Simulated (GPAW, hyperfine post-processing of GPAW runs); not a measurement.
# Reading the 137Ba spectrum of Ba2Fe2Se2OF2

Calculated values: DFT, revPBE+U, plane-wave PAW, GPAW setups, collinear spin, scalar-relativistic (GPAW), contact and point-dipole shifts scaled to 320 K with Θ = 0 K (a pure Curie law); spin-only moments, above the ordering temperature.

```
Ba Se Fe F O
1.0
    -2.09730    2.09730    9.76100
     2.09730   -2.09730    9.76100
     2.09730    2.09730   -9.76100
Ba Se Fe F O
2 2 2 2 1
Direct
  0.33058 0.33058 0.00000
  0.66943 0.66943 0.00000
  0.91018 0.91018 0.00000
  0.08982 0.08982 0.00000
  0.50000 0.00000 0.50000
  0.00000 0.50000 0.50000
  0.75000 0.25000 0.50000
  0.25000 0.75000 0.50000
  0.50000 0.50000 0.00000
```

137Ba MAS at 9.4 T (44.8 MHz), 30 kHz, 320 K; contact and dipolar shift alone, no orbital or quadrupolar part; lines under 1.5 % of the strongest are left out. Lines of the NMR spectrum (strongest = 100):

```tsv
position (ppm)	intensity
19363.5	4.6
20033.5	50
20703.5	100
21373.5	26
22043.5	14
22713.5	1.9
```

Q: Find the isotropic shifts among the lines and assign them to the Ba sites.

Sidebands are spaced by 670 ppm (the spinning rate over the resonance of 44.8 MHz). An isotropic line need not be the tallest: it is the area-weighted centre of its own family of sidebands, and the one that stays put when the rate is changed. Isotropic shifts: 20703 ppm for atom 1 and the 1 atom equivalent to it (12 Fe through links of 79° (8), 90° (4) and 141° (8)), reduced anisotropy 1441 ppm.

Cost of the run (GPAW, SCF, revPBE+U, spin-polarised, Ba2Fe2Se2OF2, 9 atoms, k-mesh 6×6×6, cutoff 500 eV): 7.6 min of wall time on 4 MPI ranks of Arm Neoverse V2, shared host.

[Logs are printed without paths, hosts, clocks, repeated set-up lines and the standing remarks that a program may print on its own settings, such as how far it seeks lower states.]

[Hosts, paths, dates, database ids (printed as entryN), source tags and the programs' standing remarks are cut or masked in the printed files.]
